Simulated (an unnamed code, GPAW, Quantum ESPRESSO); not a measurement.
# Angle-resolved view of monolayer H-TaSe2, part 7 of 10

Wanted: the bands by layer, the work function or ionisation potential, and valence spectra of monolayer H-TaSe2. The plain 1×1 cell leaves out the charge-density wave that the real sheet forms. Spin–orbit coupling is left out of the bands unless a step names it.

From the literature, measured:
- Band energy, upper non-dispersive band, below Fermi level: 0.3 eV (ARPES; MBE-grown monolayer on bilayer graphene; 10 K; Weak non-dispersive state, seen in the graphene K-point spectrum and overlapping graphene pi bands; charge density wave phase). “Controlling structure and interfacial interaction of monolayer TaSe2 on bilayer graphene”, 2024, pmc:11018566.
- Band energy, first non-dispersive CDW state, below Fermi level: 0.3 eV (ARPES; MBE monolayer on bilayer graphene; Weak non-dispersive feature seen near graphene K point, overlapping graphene pi bands; charge-density-wave phase on a substrate.). “Controlling structure and interfacial interaction of monolayer TaSe2 on bilayer graphene”, 2024, arxiv:2407.19207.

unnamed code, Quantum ESPRESSO 7.5 and GPAW 26.7.0; DFT, LDA, plane-wave PAW, default files, scalar-relativistic (the session's first sound run).

So far, work function, upper face (eV): step 3 (relaxing the atoms, LDA) 5.52; step 4 (bands by layer, LDA) 5.62; step 6 (Quantum ESPRESSO: planar potential) 5.63.

## (8) Quantum ESPRESSO: bands

Level of this step: DFT, LDA, plane waves, ultrasoft GBRV pseudopotentials, scalar-relativistic (Quantum ESPRESSO).

The bands are solved at chosen points on the fixed potential, and their plane-wave coefficients give each state's share by layer.

File bands.in:

```
&control
  calculation = 'bands'
  prefix = 'pes'
  outdir = './tmp'
  pseudo_dir = './pp'
  verbosity = 'high'
  tefield = .true.
  dipfield = .true.
/
&system
  ibrav = 0
  nat = 3
  ntyp = 2
  ecutwfc = 40.0
  ecutrho = 200.0
  occupations = 'smearing'
  nbnd = 21
  smearing = 'fd'
  degauss = 0.00147
  nspin = 2
  starting_magnetization(2) = -0.046
  edir = 3
  emaxpos = 0.98
  eopreg = 0.04
  eamp = 0.0
/
&electrons
  conv_thr = 3e-09
  mixing_beta = 0.3
  electron_maxstep = 120
  mixing_mode = 'local-TF'
  diago_full_acc = .true.
/
ATOMIC_SPECIES
Se 78.9710 se_lda_v1.uspp.F.UPF
Ta 180.9479 ta_lda_v1.uspp.F.UPF
CELL_PARAMETERS angstrom
 3.362247143 0.000000000 -0.000000000
 -1.681123572 2.911791440 0.000000000
 -0.000000000 0.000000000 18.446820000
ATOMIC_POSITIONS crystal
Se 0.333333333 0.666666667 0.593075496
Ta 0.666666667 0.333333333 0.502998548
Se 0.333333333 0.666666667 0.412922520
K_POINTS crystal
48
 0.33333333 0.33333333 0.00000000 1
 0.31666667 0.31666667 0.00000000 1
 0.30000000 0.30000000 0.00000000 1
 0.28333333 0.28333333 0.00000000 1
 0.26666667 0.26666667 0.00000000 1
 0.25000000 0.25000000 0.00000000 1
 ! [... 40 more points ...]
 0.36666667 0.26666667 0.00000000 1
 0.35000000 0.30000000 0.00000000 1
```

Command:

```
$ OMP_NUM_THREADS=1 mpirun -n 8 pw.x -nk 8 -in bands.in > bands.out
```

Log:

```text
[banner, memory and clock lines left out]
Program PWSCF v.7.5 starts

          URL

     Presently no symmetry can be used with electric field

     Atomic positions and unit cell read from directory:
     ./tmp/pes.save/

     G-vector sticks info

     bravais-lattice index     =            0
     lattice parameter (alat)  =       6.3537  a.u.
     unit-cell volume          =    1218.7314 (a.u.)^3
     number of atoms/cell      =            3
     number of atomic types    =            2
     number of electrons       =        25.00
     number of Kohn-Sham states=           21
     kinetic-energy cutoff     =      40.0000  Ry
     charge density cutoff     =     200.0000  Ry
     Exchange-correlation= SLA  PZ   NOGX NOGC
                           (   1   1   0   0   0   0   0)

     celldm(1)=   6.353726  celldm(2)=   0.000000  celldm(3)=   0.000000
     celldm(4)=   0.000000  celldm(5)=   0.000000  celldm(6)=   0.000000

     crystal axes: (cart. coord. in units of alat)
               a(1) = (   1.000000   0.000000  -0.000000 )
               a(2) = (  -0.500000   0.866025   0.000000 )
               a(3) = (  -0.000000   0.000000   5.486456 )

     reciprocal axes: (cart. coord. in units 2 pi/alat)
               b(1) = (  1.000000  0.577350  0.000000 )
               b(2) = ( -0.000000  1.154701 -0.000000 )
               b(3) = (  0.000000  0.000000  0.182267 )

     PseudoPot. # 1 for Se read from file:
     ./pp/se_lda_v1.uspp.F.UPF
     Pseudo is Ultrasoft + core correction, Zval =  6.0
     Generated by new atomic code, or converted to UPF format
     Using radial grid of  877 points,  6 beta functions with:
                l(1) =   0
                l(2) =   0
                l(3) =   1
                l(4) =   1
                l(5) =   2
                l(6) =   2
     Q(r) pseudized with  8 coefficients,  rinner =    1.300   1.300   1.300
                                                       1.300   1.300

     PseudoPot. # 2 for Ta read from file:
     ./pp/ta_lda_v1.uspp.F.UPF
     Pseudo is Ultrasoft + core correction, Zval = 13.0
     Generated by new atomic code, or converted to UPF format
     Using radial grid of  921 points,  7 beta functions with:
                l(1) =   0
                l(2) =   0
                l(3) =   1
                l(4) =   1
                l(5) =   2
                l(6) =   2
                l(7) =   3
     Q(r) pseudized with  6 coefficients,  rinner =    1.300   1.300   1.300
                                                       1.300   1.300   1.300
                                                       1.300

     atomic species   valence    mass     pseudopotential
     Se                6.00    78.97100     Se( 1.00)
     Ta               13.00   180.94790     Ta( 1.00)

     Starting magnetic structure
     atomic species   magnetization
     Se              0.000
     Ta             -0.046

     No symmetry found

                                    s                        frac. trans.

      isym =  1     identity

 cryst.   s( 1) = (     1          0          0      )
                  (     0          1          0      )
                  (     0          0          1      )

 cart.    s( 1) = (  1.0000000 -0.0000000  0.0000000 )
                  (  0.0000000  1.0000000  0.0000000 )
                  (  0.0000000  0.0000000  1.0000000 )

   Cartesian axes

     site n.     atom                  positions (alat units)
         1        Se     tau(   1) = (  -0.0000000   0.5773503   3.2538824  )
         2        Ta     tau(   2) = (   0.5000000   0.2886751   2.7596793  )
         3        Se     tau(   3) = (  -0.0000000   0.5773503   2.2654811  )

   Crystallographic axes

     site n.     atom                  positions (cryst. coord.)
         1        Se     tau(   1) = (  0.3333333  0.6666667  0.5930755  )
         2        Ta     tau(   2) = (  0.6666667  0.3333333  0.5029985  )
         3        Se     tau(   3) = (  0.3333333  0.6666667  0.4129225  )

     number of k points=    48  Fermi-Dirac smearing, width (Ry)=  0.0015
                       cart. coord. in units 2pi/alat
        k(    1) = (   0.3333333   0.5773503   0.0000000), wk =   0.0208333
        k(    2) = (   0.3166667   0.5484828   0.0000000), wk =   0.0208333
        k(    3) = (   0.3000000   0.5196152   0.0000000), wk =   0.0208333
        k(    4) = (   0.2833333   0.4907477   0.0000000), wk =   0.0208333
        k(    5) = (   0.2666667   0.4618802   0.0000000), wk =   0.0208333
        k(    6) = (   0.2500000   0.4330127   0.0000000), wk =   0.0208333
        k(    7) = (   0.2333333   0.4041452   0.0000000), wk =   0.0208333
        k(    8) = (   0.2166667   0.3752777   0.0000000), wk =   0.0208333
        k(    9) = (   0.2000000   0.3464102   0.0000000), wk =   0.0208333
        k(   10) = (   0.1833333   0.3175426   0.0000000), wk =   0.0208333
        k(   11) = (   0.1666667   0.2886751   0.0000000), wk =   0.0208333
        k(   12) = (   0.1500000   0.2598076   0.0000000), wk =   0.0208333
        k(   13) = (   0.1333333   0.2309401   0.0000000), wk =   0.0208333
        k(   14) = (   0.1166667   0.2020726   0.0000000), wk =   0.0208333
        k(   15) = (   0.1000000   0.1732051   0.0000000), wk =   0.0208333
        k(   16) = (   0.0833333   0.1443376   0.0000000), wk =   0.0208333
[...]
cryst. coord.
[...]
k(   41) = (   0.4666667   0.0666667   0.0000000), wk =   0.0208333
        k(   42) = (   0.4500000   0.1000000   0.0000000), wk =   0.0208333
        k(   43) = (   0.4333333   0.1333333   0.0000000), wk =   0.0208333
        k(   44) = (   0.4166667   0.1666667   0.0000000), wk =   0.0208333
        k(   45) = (   0.4000000   0.2000000   0.0000000), wk =   0.0208333
        k(   46) = (   0.3833333   0.2333333   0.0000000), wk =   0.0208333
        k(   47) = (   0.3666667   0.2666667   0.0000000), wk =   0.0208333
        k(   48) = (   0.3500000   0.3000000   0.0000000), wk =   0.0208333

     Dense  grid:    58303 G-vectors     FFT dimensions: (  30,  30, 160)

     Smooth grid:    41583 G-vectors     FFT dimensions: (  25,  25, 144)

     Generating pointlists ...
     new r_m :   0.3135 (alat units)  1.9918 (a.u.) for type    1
     new r_m :   0.3135 (alat units)  1.9918 (a.u.) for type    2

     The potential is recalculated from file :
     ./tmp/pes.save/charge-density

     negative rho (up, down):  4.820E-02 4.820E-02

     Adding external electric field

     Computed dipole along edir(3) :
        Elec. dipole          0.0269 Ry au,          0.0685 Debye
        Ion. dipole           0.0269 Ry au,          0.0685 Debye
        Dipole                0.0000 Ry au,          0.0000 Debye
        Dipole field          0.0000 Ry au,

        Potential amp.       -0.0000 Ry
        Total length         33.4651 bohr

     Adding external electric field

     Computed dipole along edir(3) :
        Elec. dipole          0.0269 Ry au,          0.0685 Debye
        Ion. dipole           0.0269 Ry au,          0.0685 Debye
        Dipole                0.0000 Ry au,          0.0000 Debye
        Dipole field          0.0000 Ry au,

        Potential amp.       -0.0000 Ry
        Total length         33.4651 bohr

     Starting wfcs are   21 randomized atomic wfcs

     Band Structure Calculation
     Davidson diagonalization with overlap

     Computing kpt #:     1  of    12 on this pool

     Computing kpt #:     2  of    12 on this pool

     Computing kpt #:     3  of    12 on this pool

     Computing kpt #:     4  of    12 on this pool

     Computing kpt #:     5  of    12 on this pool

     Computing kpt #:     6  of    12 on this pool

     Computing kpt #:     7  of    12 on this pool

     Computing kpt #:     8  of    12 on this pool

     Computing kpt #:     9  of    12 on this pool

     Computing kpt #:    10  of    12 on this pool

     Computing kpt #:    11  of    12 on this pool

     Computing kpt #:    12  of    12 on this pool

     ethr =  1.20E-11,  avg # of iterations = 66.7

     End of band structure calculation

 ------ SPIN UP ------------

          k = 0.3333 0.5774 0.0000 (  5178 PWs)   bands (ev):

   -68.1069 -34.7327 -34.6987 -34.5907 -12.5273 -12.4167  -5.1399  -5.0194
    -4.1971  -3.5757  -3.0850  -2.0395   0.4396   2.1256   3.4869   4.2076
     5.5160   6.0653   6.6503   8.5555   9.5747

          k = 0.3167 0.5485 0.0000 (  5188 PWs)   bands (ev):

   -68.1069 -34.7368 -34.6932 -34.5910 -12.5375 -12.4215  -5.1249  -5.0720
    -4.1244  -3.5701  -3.0912  -2.0237   0.3992   2.1788   3.4991   4.1641
     5.4854   6.0362   6.7379   8.5288   9.3927

          k = 0.3000 0.5196 0.0000 (  5172 PWs)   bands (ev):

   -68.1071 -34.7435 -34.6814 -34.5918 -12.5704 -12.4366  -5.1721  -5.0768
    -3.9713  -3.5464  -3.1101  -1.9750   0.2919   2.3173   3.5276   4.0344
     5.4074   6.0353   6.9166   8.4327   9.0038

          k = 0.2833 0.4907 0.0000 (  5172 PWs)   bands (ev):

   -68.1074 -34.7488 -34.6679 -34.5932 -12.6282 -12.4626  -5.2570  -4.9924
    -3.8486  -3.4605  -3.1370  -1.8973   0.1513   2.4871   3.5579   3.8490
     5.3055   6.1016   7.1262   8.2633   8.5925

          k = 0.2667 0.4619 0.0000 (  5184 PWs)   bands (ev):

   -68.1079 -34.7509 -34.6538 -34.5953 -12.7117 -12.4992  -5.3005  -4.8705
    -3.8279  -3.2728  -3.1641  -1.7984   0.0080   2.6197   3.5738   3.6630
     5.2028   6.2197   7.3359   8.0384   8.2349

          k = 0.2500 0.4330 0.0000 (  5198 PWs)   bands (ev):

   -68.1084 -34.7493 -34.6397 -34.5981 -12.8196 -12.5459  -5.2941  -4.7113
    -3.8797  -3.1826  -3.0301  -1.6870  -0.1181   2.6494   3.5302   3.5607
     5.1162   6.3750   7.4357   7.7800   8.0409

          k = 0.2333 0.4041 0.0000 (  5192 PWs)   bands (ev):

   -68.1091 -34.7435 -34.6257 -34.6015 -12.9491 -12.6013  -5.2367  -4.5169
    -3.9748  -3.1851  -2.7716  -1.5711  -0.2174   2.5663   3.4546   3.5114
     5.0511   6.5557   7.2881   7.5053   8.0178

          k = 0.2167 0.3753 0.0000 (  5198 PWs)   bands (ev):

   -68.1100 -34.7339 -34.6122 -34.6055 -13.0960 -12.6637  -5.1317  -4.2914
    -4.1021  -3.1655  -2.5147  -1.4574  -0.2884   2.4323   3.3853   3.4291
     4.9982   6.6919   7.1186   7.2260   7.7997

          k = 0.2000 0.3464 0.0000 (  5208 PWs)   bands (ev):

[...]
4.9400   6.5777   6.9497   7.2090   7.5106

          k = 0.1833 0.3175 0.0000 (  5209 PWs)   bands (ev):

[...]
4.8593   6.3347   6.6810   7.2247   7.4286

          k = 0.1667 0.2887 0.0000 (  5227 PWs)   bands (ev):

[...]
4.7458   6.0800   6.4226   6.9556   7.6206

          k = 0.1500 0.2598 0.0000 (  5221 PWs)   bands (ev):

[...]
4.5982   5.8348   6.1772   6.7012   7.7020

          k = 0.1333 0.2309 0.0000 (  5235 PWs)   bands (ev):

[...]
4.4213   5.6053   5.9475   6.4589   7.5870

          k = 0.1167 0.2021 0.0000 (  5245 PWs)   bands (ev):

[...]
4.2242   5.3935   5.7369   6.2228   7.2987

          k = 0.1000 0.1732 0.0000 (  5241 PWs)   bands (ev):

[...]
4.0175   5.1984   5.5485   5.9835   6.9464

          k = 0.0833 0.1443 0.0000 (  5241 PWs)   bands (ev):

[...]
3.8130   5.0158   5.3848   5.7309   6.6144

[...]
------ SPIN DOWN ----------

[...]
k = 0.4667 0.3464 0.0000 (  5210 PWs)   bands (ev):

[...]
4.7160   4.7223   7.2849   7.5213   8.4950

          k = 0.4500 0.3753 0.0000 (  5198 PWs)   bands (ev):

[...]
4.4776   4.8618   7.5063   7.8751   8.5817

          k = 0.4333 0.4041 0.0000 (  5180 PWs)   bands (ev):

[...]
4.5227   5.0351   7.7862   8.1789   8.7219

          k = 0.4167 0.4330 0.0000 (  5166 PWs)   bands (ev):

[...]
4.7514   5.2286   8.0370   8.3409   8.4235

          k = 0.4000 0.4619 0.0000 (  5172 PWs)   bands (ev):

   -68.1075 -34.7682 -34.6464 -34.5935 -12.6326 -12.4704  -5.5698  -4.9925
    -3.8469  -3.0778  -2.9849  -1.9096   0.0760   2.6722   3.7917   3.8712
     4.9875   5.4323   7.8268   8.4197   8.5461

          k = 0.3833 0.4907 0.0000 (  5160 PWs)   bands (ev):

   -68.1073 -34.7579 -34.6630 -34.5924 -12.5934 -12.4500  -5.3995  -5.0449
    -3.8621  -3.3061  -3.0951  -1.9502   0.1929   2.4869   3.6507   3.9816
     5.2033   5.6382   7.4299   8.4688   8.8577

          k = 0.3667 0.5196 0.0000 (  5160 PWs)   bands (ev):

   -68.1071 -34.7471 -34.6791 -34.5916 -12.5597 -12.4328  -5.2270  -5.0925
    -3.9610  -3.5027  -3.0960  -1.9924   0.3086   2.3110   3.5552   4.0880
     5.3741   5.8355   7.0571   8.5071   9.1660

          k = 0.3500 0.5485 0.0000 (  5184 PWs)   bands (ev):

   -68.1070 -34.7374 -34.6927 -34.5910 -12.5362 -12.4211  -5.1269  -5.0811
    -4.1199  -3.5656  -3.0893  -2.0260   0.4017   2.1773   3.5025   4.1723
     5.4810   5.9989   6.7664   8.5395   9.4365

     XML data file, pseudopotentials, collected wavefunctions

```

A(k,E), total, spin up over k along the path and E. Zero: Fermi level.

Ten even steps from '_' (0.02 eV⁻¹) to '@' (4.81 eV⁻¹), each cell a mean:
```
::..________..::....::--::--::....::::......::--==++--....::
::----::..______..::::::::::..::::..__..::::--------====--::
::::::--==++==::::--**@@@@@@##==------::--==++====--......::
__..::::::..::==++++==......--++++======--..______..::::..__
::::____..::::::..______________......__________________::::
____________________________________________________________
____________________________________________________________
::::..____________..::::::::::::..____________________..::::
____..::::::::::::....________..::::..________....::::..____
__________....::::::::======--......::----======::__________
______..::::::::::----::::::--==========--::....::..________
::::::....::::::======******==--==----::::::::::::==--::::::
..____..::....::::--==--::::==--::__..::::::::::....::......
----====--::----::::__________::::::..______......::--++----
--====::..::::..::______________..::::::........::::::------
::::..::==----..__________________..::====--::............::
==----::::----::__________________..::......::::::::::::--==
::::::::..______::::..______..::::..__..::..________..----::
____________________..::::::..____________..::::::::..______
____________________________________________________________
____________________________________________________________
____________________________________________________________
```
Columns: k along the path (Å⁻¹) from 0 to 2.95; rows upwards: E (eV) from -7.7 to 4.96.

Peaks of A(k,E) at the labelled points: for each region the eleven nearest the zero at most, each over 6 % of that point's highest, and the highest may be left out; weight and spread sum the levels within three half widths or 0.3 eV, so near peaks share levels. Peaks of the spectral function, the first 40 of 99 rows:

```
point  weight on  E (eV)  A (1/eV)  weight near the peak  rms spread of levels (eV)
    K      total   -4.78     7.512                     4                       0.06
    K      total    -3.9     4.826                     2                          0
    K      total   -3.28     4.975                     2                          0
    K      total    -2.8     4.818                     2                          0
    K      total   -1.74     4.439                     2                          0
    K      total    0.74     4.337                     2                          0
    K      total    2.42     4.373                     2                          0
    K      total    3.78     4.509                     2                          0
    K      total     4.5     4.509                     2                          0
    K        top   -4.78     2.268                 1.208                       0.06
    K        top    -3.9     1.437                 0.597                          0
    K        top   -3.28     1.306                 0.495                          0
    K        top   -2.78     1.883                 0.817                          0
    K        top   -1.74     1.288                 0.578                          0
    K        top    0.74     0.493                 0.224                          0
    K        top    2.42     0.203                 0.083                          0
    K        top    3.78     1.109                 0.508                          0
    K        top     4.5     0.618                 0.265                          0
    K     middle    -4.8     0.948                  0.49                      0.059
    K     middle    -3.9     0.915                 0.374                          0
    K     middle   -3.28     1.558                 0.695                          0
    K     middle   -1.74     0.762                  0.34                          0
    K     middle    0.74     2.807                 1.306                          0
    K     middle    2.42     2.797                 1.292                          0
    K     middle    3.78     1.471                  0.62                          0
    K     middle     4.5      2.66                 1.209                          0
    K     bottom   -4.78     2.015                 1.072                       0.06
    K     bottom    -3.9       1.3                 0.538                          0
    K     bottom   -3.28     1.267                 0.487                          0
    K     bottom   -2.78     1.746                 0.756                          0
    K     bottom   -1.74     1.235                 0.555                          0
    K     bottom    0.74     0.466                 0.212                          0
    K     bottom    2.42     0.155                 0.061                          0
    K     bottom    3.78     1.097                 0.504                          0
    K     bottom     4.5     0.558                 0.237                          0
    Γ      total   -5.66     4.265                     2                          0
    Γ      total   -1.84     10.68                     6                      0.079
    Γ      total   -0.68     8.789                     4                          0
    Γ      total     0.6     4.467                     2                          0
    Γ      total    3.58     14.67                     8                      0.063
```

Levels are drawn here with a half width of 0.15 eV, so heights of A(k,E) don't compare between steps with other widths.

[end of part 7 of 10]

[Logs are printed without paths, hosts, clocks, repeated set-up lines and the standing remarks that a program may print on its own settings, such as how far it seeks lower states.]

[Hosts, paths, dates, database ids (printed as entryN), source tags and the programs' standing remarks are cut or masked in the printed files.]

[Maps of the electrostatic potential energy from the unnamed code leave out the sawtooth potential of an applied field or a dipole correction, so their vacuum need not be flat; work functions include it.]
